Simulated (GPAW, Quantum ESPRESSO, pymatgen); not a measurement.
# Which functional reproduces the cell of KCl (Sylvite)?

A determination of KCl (Sylvite) (American Mineralogist 89 204 2004; from the Crystallography Open Database) has the symmetry Fm-3m by its coordinates and, in the standard setting, a = 6.2879 Å, at 298.15 K. Of 2 other database entries left by a screen for date, conditions and known doubts (one for each paper, copies merged, outliers from papers on other subjects dropped), 2 agree within 0.3 % on the edges; their volumes differ by -0.4 to +0.2 %. The calculations give a static lattice, without the thermal and zero-point expansion that the measured cell holds, so a cell somewhat smaller than measured can be the better one. The base settings aren't converged: a higher cutoff moves the PBE volume by +3.7 %. How near does each level of theory come, and at what cost?

Program: Quantum ESPRESSO 7.5. Level of theory: plane-wave DFT, scalar-relativistic, without spin-orbit coupling; levels PBE, PBEsol, LDA, vdW-DF-cx, rVV10 and rev-vdW-DF2, program as each step says. Results are calculated unless marked as measured.

## Step 1: Set-up

Symmetry: Fm-3m, No. 225, cubic system. Conventional cell: a = 6.288 Å, b = 6.288 Å, c = 6.288 Å, α = 90.00°, β = 90.00°, γ = 90.00°. Nearest to K lie 6 Cl at 3.14 Å. Nearest to Cl lie 6 K at 3.14 Å. Farther neighbours and most contacts between anions are not listed.

## Step 2: PBE, the base run (Quantum ESPRESSO, GBRV 1.5 ultrasoft)

The work starts with PBE at the base settings of this series. The cutoff is 544 eV.

Contents of pw.in:

```
&control
  calculation = 'vc-relax'
  pseudo_dir = './'
  outdir = './tmp'
  disk_io = 'none'
  tstress = .true.
  tprnfor = .true.
  forc_conv_thr = 3.89e-04
  etot_conv_thr = 1.0e-4
  nstep = 60
/
&system
  ibrav = 0
  nat = 2
  ntyp = 2
  ecutwfc = 40
  ecutrho = 240
  occupations = 'smearing'
  smearing = 'fd'
  degauss = 0.00367
/
&electrons
  conv_thr = 1.0e-08
  mixing_beta = 0.4
  electron_maxstep = 120
/
&ions
/
&cell
  press_conv_thr = 0.15
/
ATOMIC_SPECIES
  K 39.098 k_pbe_v1.4.uspp.F.UPF
  Cl 35.450 cl_pbe_v1.4.uspp.F.UPF
CELL_PARAMETERS angstrom
  0.00000000 3.14395000 3.14395000
  3.14395000 0.00000000 3.14395000
  3.14395000 3.14395000 0.00000000
ATOMIC_POSITIONS crystal
  K 0.00000000 0.00000000 0.00000000
  Cl 0.50000000 0.50000000 0.50000000
K_POINTS automatic
  7 7 7 0 0 0
```

Launch:

```console
$ OMP_NUM_THREADS=1 mpirun -n 4 pw.x -nk 4 -in pw.in > pw.x.log
```

Log:

```text
Program PWSCF v.7.5 starts

     This program is part of the open-source Quantum ESPRESSO suite
     for quantum simulation of materials; please cite
         "P. Giannozzi et al., J. Phys.:Condens. Matter 21 395502 (2009);
         "P. Giannozzi et al., J. Phys.:Condens. Matter 29 465901 (2017);
         "P. Giannozzi et al., J. Chem. Phys. 152 154105 (2020);
          URL
     in publications or presentations arising from this work. More details at

     Parallel version (MPI & OpenMP), running on       4 processor cores
     Number of MPI processes:                 4
     Threads/MPI process:                     1

     MPI processes distributed on     1 nodes
     181052 MiB available memory on the printing compute node when the environment starts

     Current dimensions of program PWSCF are:
     Max number of different atomic species (ntypx) = 10
     Max number of k-points (npk) =  40000
     Max angular momentum in pseudopotentials (lmaxx) =  4
     Message from routine setup:
     using ibrav=0 with symmetry is DISCOURAGED, use correct ibrav instead

     K-points division:     npool     =       4
     Subspace diagonalization in iterative solution of the eigenvalue problem:
     a serial algorithm will be used

     G-vector sticks info
     --------------------
     sticks:   dense  smooth     PW     G-vecs:    dense   smooth      PW
     Sum        1159     769    241                26301    14331    2421

     Using Slab Decomposition

     bravais-lattice index     =            0
     lattice parameter (alat)  =       8.4021  a.u.
     unit-cell volume          =     419.4242 (a.u.)^3
     number of atoms/cell      =            2
     number of atomic types    =            2
     number of electrons       =        16.00
     number of Kohn-Sham states=           12
     kinetic-energy cutoff     =      40.0000  Ry
     charge density cutoff     =     240.0000  Ry
     scf convergence threshold =      1.0E-08
     mixing beta               =       0.4000
     number of iterations used =            8  plain     mixing
     energy convergence thresh.=      1.0E-04
     force convergence thresh. =      3.9E-04
     press convergence thresh. =      1.5E-01
     Exchange-correlation=  SLA  PW   PBX  PBC
                           (   1   4   3   4   0   0   0)
     nstep                     =           60

     celldm(1)=   8.402132  celldm(2)=   0.000000  celldm(3)=   0.000000
     celldm(4)=   0.000000  celldm(5)=   0.000000  celldm(6)=   0.000000

     crystal axes: (cart. coord. in units of alat)
               a(1) = (   0.000000   0.707107   0.707107 )
               a(2) = (   0.707107   0.000000   0.707107 )
               a(3) = (   0.707107   0.707107   0.000000 )

     reciprocal axes: (cart. coord. in units 2 pi/alat)
               b(1) = ( -0.707107  0.707107  0.707107 )
               b(2) = (  0.707107 -0.707107  0.707107 )
               b(3) = (  0.707107  0.707107 -0.707107 )

     PseudoPot. # 1 for K  read from file:
     ./k_pbe_v1.4.uspp.F.UPF
     Pseudo is Ultrasoft + core correction, Zval =  9.0
     Generated by new atomic code, or converted to UPF format
     Using radial grid of  841 points,  6 beta functions with:
                l(1) =   0
                l(2) =   0
                l(3) =   1
                l(4) =   1
                l(5) =   2
                l(6) =   2
     Q(r) pseudized with  6 coefficients,  rinner =    1.500   1.500   1.500
                                                       1.500   1.500

     PseudoPot. # 2 for Cl read from file:
     ./cl_pbe_v1.4.uspp.F.UPF
     Pseudo is Ultrasoft + core correction, Zval =  7.0
     Generated by new atomic code, or converted to UPF format
     Using radial grid of  909 points,  6 beta functions with:
                l(1) =   0
                l(2) =   0
                l(3) =   1
                l(4) =   1
[...]
Q(r) pseudized with  8 coefficients,  rinner =    1.300   1.300   1.300
                                                       1.300   1.300

     atomic species   valence    mass     pseudopotential
     K                 9.00    39.09800     K ( 1.00)
     Cl                7.00    35.45000     Cl( 1.00)

     48 Sym. Ops., with inversion, found

   Cartesian axes

     site n.     atom                  positions (alat units)
         1        K      tau(   1) = (   0.0000000   0.0000000   0.0000000  )
         2        Cl     tau(   2) = (   0.7071068   0.7071068   0.7071068  )

     number of k points=    20  Fermi-Dirac smearing, width (Ry)=  0.0037
     [... k-point list left out ...]

     Dense  grid:    26301 G-vectors     FFT dimensions: (  45,  45,  45)

     Smooth grid:    14331 G-vectors     FFT dimensions: (  36,  36,  36)

     Estimated max dynamical RAM per process >      46.15 MB

     Estimated total dynamical RAM >     165.34 MB

     Initial potential from superposition of free atoms

     starting charge      15.4966, renormalised to      16.0000

     negative rho (up, down):  1.565E-02 0.000E+00
     Starting wfcs are   12 randomized atomic wfcs

     total cpu time spent up to now is        0.8 secs

     per-process dynamical memory:    44.3 Mb

     Self-consistent Calculation

[...]
celldm(4)=   0.000000  celldm(5)=   0.000000  celldm(6)=   0.000000

     crystal axes: (cart. coord. in units of alat)
               a(1) = (   0.000000   0.708642   0.708642 )
               a(2) = (   0.708642   0.000000   0.708642 )
               a(3) = (   0.708642   0.708642   0.000000 )

     reciprocal axes: (cart. coord. in units 2 pi/alat)
               b(1) = ( -0.705575  0.705575  0.705575 )
               b(2) = (  0.705575 -0.705575  0.705575 )
               b(3) = (  0.705575  0.705575 -0.705575 )

     PseudoPot. # 1 for K  read from file:
     ./k_pbe_v1.4.uspp.F.UPF
     Pseudo is Ultrasoft + core correction, Zval =  9.0
     Generated by new atomic code, or converted to UPF format
     Using radial grid of  841 points,  6 beta functions with:
[...]
Q(r) pseudized with  6 coefficients,  rinner =    1.500   1.500   1.500
                                                       1.500   1.500

     PseudoPot. # 2 for Cl read from file:
     ./cl_pbe_v1.4.uspp.F.UPF
     Pseudo is Ultrasoft + core correction, Zval =  7.0
     Generated by new atomic code, or converted to UPF format
     Using radial grid of  909 points,  6 beta functions with:
[...]
l(2) =   0
                l(3) =   1
                l(4) =   1
                l(5) =   2
                l(6) =   2
     Q(r) pseudized with  8 coefficients,  rinner =    1.300   1.300   1.300
                                                       1.300   1.300

     atomic species   valence    mass     pseudopotential
     K                 9.00    39.09800     K ( 1.00)
     Cl                7.00    35.45000     Cl( 1.00)

     48 Sym. Ops., with inversion, found

   Cartesian axes

     site n.     atom                  positions (alat units)
         1        K      tau(   1) = (   0.0000000  -0.0000000   0.0000000  )
         2        Cl     tau(   2) = (   0.7086419   0.7086419   0.7086419  )

     number of k points=    20  Fermi-Dirac smearing, width (Ry)=  0.0037
     [... k-point list left out ...]

     Dense  grid:    26469 G-vectors     FFT dimensions: (  45,  45,  45)

     Smooth grid:    14331 G-vectors     FFT dimensions: (  36,  36,  36)

     Estimated max dynamical RAM per process >      46.77 MB

     Estimated total dynamical RAM >     167.71 MB

     Initial potential from superposition of free atoms

     starting charge      15.4966, renormalised to      16.0000

[...]
Starting wfcs are   12 randomized atomic wfcs

[...]
per-process dynamical memory:    44.6 Mb

     Self-consistent Calculation

[...]
c_bands:  2 eigenvalues not converged
     c_bands:  3 eigenvalues not converged
     c_bands:  2 eigenvalues not converged
     c_bands:  2 eigenvalues not converged
     c_bands:  3 eigenvalues not converged
[...]
total energy              =     -90.56881329 Ry
[...]
iteration # 11     ecut=    40.00 Ry     beta= 0.40
     Davidson diagonalization with overlap
     ethr =  8.09E-11,  avg # of iterations =  4.8

[...]
total cpu time spent up to now is       16.9 secs

     total energy              =     -90.56881330 Ry
     estimated scf accuracy    <       0.00000002 Ry

     iteration # 12     ecut=    40.00 Ry     beta= 0.40
     Davidson diagonalization with overlap
     ethr =  8.09E-11,  avg # of iterations =  2.0

[...]
total cpu time spent up to now is       17.1 secs

     total energy              =     -90.56881330 Ry
     estimated scf accuracy    <          3.0E-09 Ry

     iteration # 13     ecut=    40.00 Ry     beta= 0.40
     Davidson diagonalization with overlap
     ethr =  1.86E-11,  avg # of iterations =  4.1

     negative rho (up, down):  1.457E-02 0.000E+00

     total cpu time spent up to now is       17.3 secs

     total energy              =     -90.56881330 Ry
     estimated scf accuracy    <          1.7E-09 Ry

     iteration # 14     ecut=    40.00 Ry     beta= 0.40
     Davidson diagonalization with overlap
     ethr =  1.05E-11,  avg # of iterations =  3.0

     negative rho (up, down):  1.457E-02 0.000E+00

     total cpu time spent up to now is       17.6 secs

     total energy              =     -90.56881330 Ry
     estimated scf accuracy    <          3.1E-10 Ry

     iteration # 15     ecut=    40.00 Ry     beta= 0.40
     Davidson diagonalization with overlap
     ethr =  1.91E-12,  avg # of iterations =  4.2

     negative rho (up, down):  1.457E-02 0.000E+00

     total cpu time spent up to now is       17.9 secs

     End of self-consistent calculation
     [... eigenvalues left out ...]
     the Fermi energy is     2.2316 ev

!    total energy              =     -90.56881330 Ry
     estimated scf accuracy    <          5.6E-11 Ry
     smearing contrib. (-TS)   =      -0.00000000 Ry
     internal energy E=F+TS    =     -90.56881330 Ry

     The total energy is F=E-TS. E is the sum of the following terms:
     one-electron contribution =     -30.42458847 Ry
     hartree contribution      =      20.03828538 Ry
     xc contribution           =     -18.59989892 Ry
     ewald contribution        =     -61.58261129 Ry

     convergence has been achieved in  15 iterations

     negative rho (up, down):  1.457E-02 0.000E+00

     Forces acting on atoms (cartesian axes, Ry/au):

     atom    1 type  1   force =    -0.00000000    0.00000000    0.00000000
     atom    2 type  2   force =    -0.00000000    0.00000000    0.00000000

     Total force =     0.000000     Total SCF correction =     0.000000

     Computing stress (Cartesian axis) and pressure

     negative rho (up, down):  1.457E-02 0.000E+00
          total   stress  (Ry/bohr**3)                   (kbar)     P=        0.23
   0.00000156  -0.00000000   0.00000000            0.23       -0.00        0.00
  -0.00000000   0.00000156  -0.00000000           -0.00        0.23       -0.00
   0.00000000  -0.00000000   0.00000156            0.00       -0.00        0.23

     Message from routine punch:
     Nothing written, as per user request (disk_io='none')

     [... timings left out ...]
=------------------------------------------------------------------------------=
   JOB DONE.
=------------------------------------------------------------------------------=
```

Run time: 19 s. Hardware: 4 MPI ranks of Arm Neoverse V2, shared host; peak memory 0.33 GiB.

Relaxation path:

```csv
step,energy less that of the first step (eV),largest force (eV/Å),volume (Å³)
1,0.0000,0.0000,62.15
2,0.0000,0.0000,62.20
3,-0.0001,0.0000,62.25
4,-0.0001,0.0000,62.33
5,-0.0002,0.0000,62.45
6,-0.0002,0.0000,62.56
7,-0.0019,0.0000,62.56
```

```csv
"conventional cell, symmetrised",before,after,change
a (Å),6.288,6.302,+0.2 %
b (Å),6.288,6.302,+0.2 %
c (Å),6.288,6.302,+0.2 %
volume (Å³/atom),31.08,31.28,+0.7 %
```

Final coordinates:

```cif
data_structure
_symmetry_space_group_name_H-M 'P 1'
_symmetry_Int_Tables_number 1
_cell_length_a 4.4559
_cell_length_b 4.4559
_cell_length_c 4.4559
_cell_angle_alpha 60.000
_cell_angle_beta 60.000
_cell_angle_gamma 60.000
_cell_volume 62.56
loop_
_atom_site_label
_atom_site_type_symbol
_atom_site_fract_x
_atom_site_fract_y
_atom_site_fract_z
_atom_site_occupancy
K1 K 0.00000 0.00000 0.00000 1
Cl2 Cl 0.50000 0.50000 0.50000 1
```

Quantum ESPRESSO ends a cell relaxation with one calculation on a basis chosen anew, whose energy isn't comparable with those of the walk. The program keeps the symmetry of the start, so no distortion to lower symmetry was tested.

Conventional cell: a = 6.3015 Å (+0.22 %); volume 31.279 Å³ an atom.

PBE: volume error +0.7 %.

## Step 3: PBEsol

PBEsol weakens the gradient correction of PBE to suit densely packed solids, so it should fall between LDA and PBE.

pw.in: that of step 2 with these lines changed.

```diff
@@ -32,4 +32,4 @@
 ATOMIC_SPECIES
-  K 39.098 k_pbe_v1.4.uspp.F.UPF
-  Cl 35.450 cl_pbe_v1.4.uspp.F.UPF
+  K 39.098 k_pbesol_v1.4.uspp.F.UPF
+  Cl 35.450 cl_pbesol_v1.4.uspp.F.UPF
 CELL_PARAMETERS angstrom
```

Log:

```text
[banner, memory and clock lines left out]
Program PWSCF v.7.5 starts

          URL

     Message from routine setup:
     using ibrav=0 with symmetry is DISCOURAGED, use correct ibrav instead

     G-vector sticks info

     bravais-lattice index     =            0
     lattice parameter (alat)  =       8.4021  a.u.
     unit-cell volume          =     419.4242 (a.u.)^3
     number of atoms/cell      =            2
[...]
Computing stress (Cartesian axis) and pressure

     negative rho (up, down):  1.445E-02 0.000E+00
          total   stress  (Ry/bohr**3)                   (kbar)     P=       -1.59
[...]
-0.00000000  -0.00001078  -0.00000000           -0.00       -1.59       -0.00
  -0.00000000  -0.00000000  -0.00001078           -0.00       -0.00       -1.59

     Message from routine punch:
     Nothing written, as per user request (disk_io='none')

     [... timings left out ...]
[key lines of the parts left out:]
!    total energy              =     -90.40959431 Ry
the Fermi energy is     2.6585 ev
convergence has been achieved in  12 iterations
```

Run time: 20 s. Hardware: 4 MPI ranks; peak memory 0.33 GiB.

Conventional cell: a = 6.1881 Å (-1.59 %); volume 29.620 Å³ an atom.

PBEsol: volume error -4.7 %, against +0.7 % for PBE; the edges move by 1.80 % at most.

## Step 4: LDA

The local density approximation comes next; it usually gives cells that are too small.

pw.in: that of step 3 with these lines changed.

```diff
@@ -32,4 +32,4 @@
 ATOMIC_SPECIES
-  K 39.098 k_pbesol_v1.4.uspp.F.UPF
-  Cl 35.450 cl_pbesol_v1.4.uspp.F.UPF
+  K 39.098 k_lda_v1.4.uspp.F.UPF
+  Cl 35.450 cl_lda_v1.4.uspp.F.UPF
 CELL_PARAMETERS angstrom
```

Log:

```text
[banner, memory and clock lines left out]
Program PWSCF v.7.5 starts

          URL

     Message from routine setup:
     using ibrav=0 with symmetry is DISCOURAGED, use correct ibrav instead

     G-vector sticks info

     bravais-lattice index     =            0
     lattice parameter (alat)  =       8.4021  a.u.
     unit-cell volume          =     419.4242 (a.u.)^3
     number of atoms/cell      =            2
[...]
Computing stress (Cartesian axis) and pressure

     negative rho (up, down):  1.402E-02 0.000E+00
          total   stress  (Ry/bohr**3)                   (kbar)     P=       -3.97
[...]
-0.00000000  -0.00002696  -0.00000000           -0.00       -3.97       -0.00
   0.00000000  -0.00000000  -0.00002696            0.00       -0.00       -3.97

     Message from routine punch:
     Nothing written, as per user request (disk_io='none')

     [... timings left out ...]
[key lines of the parts left out:]
!    total energy              =     -90.54167473 Ry
the Fermi energy is     3.1424 ev
convergence has been achieved in  12 iterations
```

It took 21 s on 4 MPI ranks; peak memory 0.32 GiB.

Conventional cell: a = 6.0469 Å (-3.83 %); volume 27.638 Å³ an atom.

The last calculation, on a fresh basis, leaves -0.40 GPa. That residue limits the comparison, and a cutoff test may show a larger error.

LDA: volume error -11.1 %, against +0.7 % for PBE; the edges move by 4.04 % at most.

## Step 5: vdW-DF-cx

vdW-DF-cx is a nonlocal functional that holds dispersion in the density itself; it runs on the PBE potentials.

pw.in: that of step 4 with these lines changed.

```diff
@@ -20,2 +20,3 @@
   degauss = 0.00367
+  input_dft = 'vdw-df-cx'
 /
@@ -32,4 +33,4 @@
 ATOMIC_SPECIES
-  K 39.098 k_lda_v1.4.uspp.F.UPF
-  Cl 35.450 cl_lda_v1.4.uspp.F.UPF
+  K 39.098 k_pbe_v1.4.uspp.F.UPF
+  Cl 35.450 cl_pbe_v1.4.uspp.F.UPF
 CELL_PARAMETERS angstrom
```

Log:

```text
[banner, memory and clock lines left out]
Program PWSCF v.7.5 starts

          URL

     IMPORTANT: XC functional enforced from input :
     Exchange-correlation= VDW-DF-CX
                           (   1   4  27   0   1   0   0)
     Any further DFT definition will be discarded
     Please, verify this is what you really want

     Message from routine setup:
     using ibrav=0 with symmetry is DISCOURAGED, use correct ibrav instead

[...]
0.00000000   0.00000000  -0.00000657            0.00        0.00       -0.97

     Message from routine punch:
     Nothing written, as per user request (disk_io='none')

     [... timings left out ...]
Note: The following floating-point exceptions are signalling: IEEE_UNDERFLOW_FLAG
Note: The following floating-point exceptions are signalling: IEEE_UNDERFLOW_FLAG
Note: The following floating-point exceptions are signalling: IEEE_UNDERFLOW_FLAG
Note: The following floating-point exceptions are signalling: IEEE_UNDERFLOW_FLAG
[key lines of the parts left out:]
!    total energy              =     -90.51147530 Ry
the Fermi energy is     2.5812 ev
convergence has been achieved in  15 iterations
```

Elapsed: 46 s, on 4 MPI ranks; peak memory 0.52 GiB.

Conventional cell: a = 6.2276 Å (-0.96 %); volume 30.190 Å³ an atom.

vdW-DF-cx: volume error -2.9 %, against +0.7 % for PBE; the edges move by 1.17 % at most.

(Part 1 of 2 ends here.)

[Logs are printed without paths, hosts, clocks, repeated set-up lines and the standing remarks that a program may print on its own settings, such as how far it seeks lower states.]

[Hosts, paths, dates, database ids (printed as entryN), source tags and the programs' standing remarks are cut or masked in the printed files.]

[Quantum ESPRESSO's closing line is left out.]
